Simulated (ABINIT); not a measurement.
# Quasiparticle gap of BeSe (F-43m) in ABINIT

Aim: the G0W0 gap of BeSe (F-43m) on PBE, step by step.

Main program and level: ABINIT 10.8.3; PBE and many-body steps on it, plane waves.

The database entry behind the starting cell differs from later determinations by our own check (about 1.3 % short), so it need not match the best structure at ambient conditions.

**1. The starting structure**

The structure is cubic, space group F-43m (No. 216). The conventional cell has a = 5.070 Å, b = 5.070 Å, c = 5.070 Å, α = 90.00°, β = 90.00°, γ = 90.00°. Be has 4 Se at 2.20 Å nearest. Se has 4 Be at 2.20 Å nearest. Farther neighbours and most contacts between anions are not listed.

Coordinates:

```cif
data_structure
_symmetry_space_group_name_H-M 'P 1'
_symmetry_Int_Tables_number 1
_cell_length_a 3.5850
_cell_length_b 3.5850
_cell_length_c 3.5850
_cell_angle_alpha 60.000
_cell_angle_beta 60.000
_cell_angle_gamma 60.000
_cell_volume 32.58
loop_
_atom_site_label
_atom_site_type_symbol
_atom_site_fract_x
_atom_site_fract_y
_atom_site_fract_z
_atom_site_occupancy
Be1 Be 0.00000 0.00000 0.00000 1
Se2 Se 0.25000 0.25000 0.25000 1
```

The cell and positions come from the Crystallography Open Database and are kept as given unless a step says otherwise.

**2. Ground state**

This step: ABINIT 10.8.3; DFT, PBE, plane waves, norm-conserving pseudopotentials.

The ground-state density comes first.

run.abi reads:

```
acell 3*1.0 Angstrom
rprim 
  0.000000000000 2.535000000000 2.535000000000
  2.535000000000 -0.000000000000 2.535000000000
  2.535000000000 2.535000000000 -0.000000000000
ntypat 2
znucl 4 34
natom 2
typat 1 2
xred 
  0.000000000000 0.000000000000 0.000000000000
  0.250000000000 0.250000000000 0.250000000000
pp_dirpath "pseudos"
pseudos "Be.upf, Se.upf"
ecut 49
ngkpt 8 8 8
nshiftk 1
shiftk 0 0 0
kptopt 1
chksymbreak 0
nband 19
occopt 1
tolvrs 1e-10
nstep 60
prtwf 0
optforces 0
optstress 0
indata_prefix "in"
outdata_prefix "out"
tmpdata_prefix "tmp"
```

On the command line:

```bash
$ OMP_NUM_THREADS=1 mpirun -n 4 abinit run.abi > log
```

Numbers of over 12 decimals in the logs are rounded to 6 here.

The log of the run:

```text
.Version 10.8.3 of ABINIT. v10.8.2 released Aug 2026.

 Symmetries : space group F-4 3 m (#216); Bravais cF (face-center cubic)
================================================================================
 Values of the parameters that define the memory need of the present run
     intxc =       0    ionmov =       0      iscf =       7    lmnmax =       6
     lnmax =       6     mgfft =      45  mpssoang =       3    mqgrid =    3001
     natom =       2  nloc_mem =       1    nspden =       1   nspinor =       1
    nsppol =       1      nsym =      24    n1xccc =    2501    ntypat =       2
    occopt =       1   xclevel =       2
-    mband =          19        mffmem =           1         mkmem =           8
       mpw =        3636          nfft =       91125          nkpt =          29
================================================================================
  Rough estimation (10% accuracy) of disk space for files :
================================================================================

--------------------------------------------------------------------------------
------------- Echo of variables that govern the present computation ------------
--------------------------------------------------------------------------------
 -outvars: echo values of preprocessed input variables --------
            acell      1.8897261259E+00  1.8897261259E+00  1.8897261259E+00 Bohr

      chksymbreak           0
             ecut      4.90000000E+01 Hartree
-          fftalg         312

              ixc     -101130
              kpt      0.00000000E+00  0.00000000E+00  0.00000000E+00
                       1.25000000E-01  0.00000000E+00  0.00000000E+00
                       2.50000000E-01  0.00000000E+00  0.00000000E+00
                       3.75000000E-01  0.00000000E+00  0.00000000E+00
                       5.00000000E-01  0.00000000E+00  0.00000000E+00
                       1.25000000E-01  1.25000000E-01  0.00000000E+00
                       2.50000000E-01  1.25000000E-01  0.00000000E+00
                       3.75000000E-01  1.25000000E-01  0.00000000E+00
                       5.00000000E-01  1.25000000E-01  0.00000000E+00
   [... 18 further rows ...]
                      -3.75000000E-01  5.00000000E-01  1.25000000E-01
                      -2.50000000E-01  5.00000000E-01  2.50000000E-01
         kptrlatt        8    0    0      0    8    0      0    0    8
          kptrlen      5.41978197E+01
P           mkmem           8
            natom           2
            nband          19
            ngfft          45      45      45
             nkpt          29
            nstep          60
             nsym          24
           ntypat           2
              occ      2.000000  2.000000  2.000000  2.000000  2.000000  2.000000
                       2.000000  2.000000  2.000000  2.000000  2.000000  2.000000
                       2.000000  2.000000  0.000000  0.000000  0.000000  0.000000
                       0.000000
        optforces           0
        optstress           0
            prtwf           0
            rprim      0.0000000000E+00  2.5350000000E+00  2.5350000000E+00
[...]
spgroup         216

           tolvrs      1.00000000E-10

             xred      0.0000000000E+00  0.0000000000E+00  0.0000000000E+00
[...]
znucl        4.00000   34.00000

================================================================================

 chkinp: Checking input parameters for consistency.

================================================================================
== DATASET  1 ==================================================================
-   mpi_nproc: 4, omp_nthreads: 1 (-1 if OMP is not activated)

--- !DatasetInfo
iteration_state: {dtset: 1, }
dimensions: {natom: 2, nkpt: 29, mband: 19, nsppol: 1, nspinor: 1, nspden: 1, mpw: 3636, }
cutoff_energies: {ecut:  49.0, pawecutdg:  -1.0, }
electrons: {nelect:   2.80000000E+01, charge:   0.00000000E+00, occopt:   1.00000000E+00, tsmear:   1.00000000E-02, }

 Real(R)+Recip(G) space primitive vectors, cartesian coordinates (Bohr,Bohr^-1):
 R(1)=  0.0000000  4.7904557  4.7904557  G(1)= -0.1043742  0.1043742  0.1043742
 R(2)=  4.7904557  0.0000000  4.7904557  G(2)=  0.1043742 -0.1043742  0.1043742
 R(3)=  4.7904557  4.7904557  0.0000000  G(3)=  0.1043742  0.1043742 -0.1043742
 Unit cell volume ucvol=  2.1986722E+02 bohr^3
 Angles (23,13,12)=  6.00000000E+01  6.00000000E+01  6.00000000E+01 degrees

 getcut: wavevector=  0.0000  0.0000  0.0000  ngfft=  45  45  45
         ecut(hartree)=     49.000   => boxcut(ratio)=   2.06109

--- Pseudopotential description ------------------------------------------------
- Be Generated using ONCVPSP code by D. R. Hamann
-  4.00000   4.00000  171031                  znucl, zion, pspdat
12 -101130 1 -1 1358                          pspcod,pspxc,lmax,lloc,mmax
     nproj     2     2     0
  pspatm : epsatm=    2.91734590
         --- l  ekb(1:nproj) -->
[...]
pspatm: atomic psp has been read  and splines computed

- Se Generated using ONCVPSP code by D. R. Hamann
- 34.00000  24.00000  171031                  znucl, zion, pspdat
12 -101130 2 -1 1214                          pspcod,pspxc,lmax,lloc,mmax
     nproj     2     2     2
  pspatm : epsatm=   25.39064422
         --- l  ekb(1:nproj) -->
[...]
pspatm: atomic psp has been read  and splines computed

   7.92623724E+02                                ecore*ucvol(ha*bohr**3)
--------------------------------------------------------------------------------

_setup2: Arith. and geom. avg. npw (full set) are    3602.064    3602.055

================================================================================

--- !BeginCycle
iteration_state: {dtset: 1, }
solver: {iscf: 7, nstep: 60, nline: 4, wfoptalg: 0, }
tolerances: {tolvrs: 1.00E-10, }

     iter   Etot(hartree)      deltaE(h)  residm     vres2
 ETOT  1  -351.77190060898    -3.518E+02 2.620E+00 2.941E+01
 ETOT  2  -352.45475215533    -6.829E-01 3.154E-02 1.363E+01
 ETOT  3  -352.45581730716    -1.065E-03 4.215E-02 8.773E-01
 ETOT  4  -352.45588522630    -6.792E-05 3.003E-03 1.939E-02
 ETOT  5  -352.45588716576    -1.939E-06 5.572E-04 1.433E-03
 ETOT  6  -352.45588731679    -1.510E-07 9.322E-04 1.926E-04
 ETOT  7  -352.45588733387    -1.708E-08 3.119E-05 7.441E-06
 ETOT  8  -352.45588733418    -3.184E-10 4.720E-05 5.913E-08
 ETOT  9  -352.45588733414     4.047E-11 3.978E-06 1.915E-10
 ETOT 10  -352.45588733414     4.775E-12 3.781E-06 4.483E-12

 At SCF step   10       vres2   =  4.48E-12 < tolvrs=  1.00E-10 =>converged.

--- !ResultsGS
iteration_state: {dtset: 1, }
comment   : Summary of ground state results
lattice_vectors:
- [  0.0000000,   4.7904557,   4.7904557, ]
- [  4.7904557,  -0.0000000,   4.7904557, ]
- [  4.7904557,   4.7904557,  -0.0000000, ]
lattice_lengths: [   6.77473,    6.77473,    6.77473, ]
lattice_angles: [ 60.000,  60.000,  60.000, ] # degrees, (23, 13, 12)
lattice_volume:   2.1986722E+02
convergence: {deltae:  4.775E-12, res2:  4.483E-12, residm:  3.781E-06, diffor:  0.000E+00, }
etotal    :  -3.52455887E+02
entropy   :   0.00000000E+00
fermie    :   1.89790472E-01
cartesian_stress_tensor: null
pressure_GPa: null
xred      :
- [  0.0000E+00,   0.0000E+00,   0.0000E+00, Be]
- [  2.5000E-01,   2.5000E-01,   2.5000E-01, Se]
cartesian_forces: null
force_length_stats: {min: null, max: null, mean: null, }

 Integrated electronic density in atomic spheres:
 ------------------------------------------------
 Atom  Sphere_radius  Integrated_density
    1        2.00000          3.15095772
    2        2.00000         21.35616157
================================================================================

 ----iterations are completed or convergence reached----

 Mean square residual over all n,k,spin=   29.795E-09; max=  37.807E-07
 reduced coordinates (array xred) for    2 atoms
       0.000000000000      0.000000000000      0.000000000000
       0.250000000000      0.250000000000      0.250000000000
 rms dE/dt=  0.0000E+00; max dE/dt=  0.0000E+00; dE/dt below (all hartree)
    1       0.000000000000      0.000000000000      0.000000000000
    2       0.000000000000      0.000000000000      0.000000000000

 cartesian coordinates (angstrom) at end:
    1      0.000000     0.000000     0.000000
    2      1.267500     1.267500     1.267500
 length scales=  1.889726125908  1.889726125908  1.889726125908 bohr
              =  1.000000000000  1.000000000000  1.000000000000 angstroms
 prteigrs : about to open file out_EIG
 Fermi (or HOMO) energy (hartree) =   0.18979   Average Vxc (hartree)=  -0.37668
 Eigenvalues (hartree) for nkpt=  29  k points:
 kpt#   1, nband= 19, wtk=  0.00195, kpt=  0.0000  0.0000  0.0000 (reduced coord)
  -7.42179   -5.19777   -5.19777   -5.19777   -3.46922   -1.52982   -1.52982   -1.52982
  -1.52957   -1.52957   -0.32801    0.18979    0.18979    0.18979    0.36244    0.37427
   0.37427    0.37427    0.64166
 prteigrs : prtvol=0 or 1, do not print more k-points.

--- !EnergyTerms
iteration_state     : {dtset: 1, }
comment             : Components of total free energy in Hartree
kinetic             :  1.55883244880072E+02
hartree             :  1.43671777734922E+02
xc                  : -3.14179296636453E+01
Ewald energy        : -1.49683569595057E+02
psp_core            :  3.60501086669555E+00
local_psp           : -3.78351851853736E+02
non_local_psp       : -9.61625697033906E+01
total_energy        : -3.52455887334139E+02
total_energy_eV     : -9.59081328491923E+03
band_energy         : -6.83436811962200E+01

== END DATASET(S) ==============================================================
================================================================================

 -outvars: echo values of variables after computation  --------
           etotal     -3.5245588733E+02
            nband          19
             nkpt          29
          spgroup         216
 [... the other variables as echoed above ...]

 Calculation completed.
```

The job ended after 29 s (4 MPI ranks of Intel Xeon Platinum 8259CL at 2.50GHz (Skylake/Cascade Lake), shared host; peak memory 0.37 GiB; 1.9 min of CPU time).

This step gave:

| Property | Result |
| --- | --- |
| total energy | -9590.8133 eV |
| gap | 2.536 eV |
| k of the valence top | 0, 0, 0 |
| k of the conduction bottom | 0.5, 0.5, 0 |
| least direct gap | 4.698 eV |

The gap is indirect, with the least direct gap 2.16 eV higher.

[end of part 1 of 3]

[Paths, hosts, dates, memory and timing lines, banners, echoed tables and standing remarks are left out of the program output.]

[Logs are printed without paths, hosts, clocks, repeated set-up lines and the standing remarks that a program may print on its own settings, such as how far it seeks lower states.]

[Runs of the session that timed out or met a known fault of the program may be left out.]

[Hosts, paths, dates, database ids (printed as entryN), source tags and the programs' standing remarks are cut or masked in the printed files.]

[G0W0 gaps are taken among the corrected bands and points alone; a level outside them can change the order at an edge.]

[Where the unnamed code stands beside ABINIT at settings called matched, ABINIT's density can come from a denser mesh and the files from another edition; pairs whose starting gaps differed by over 0.03 eV were left out, so agreement reads better than it is.]
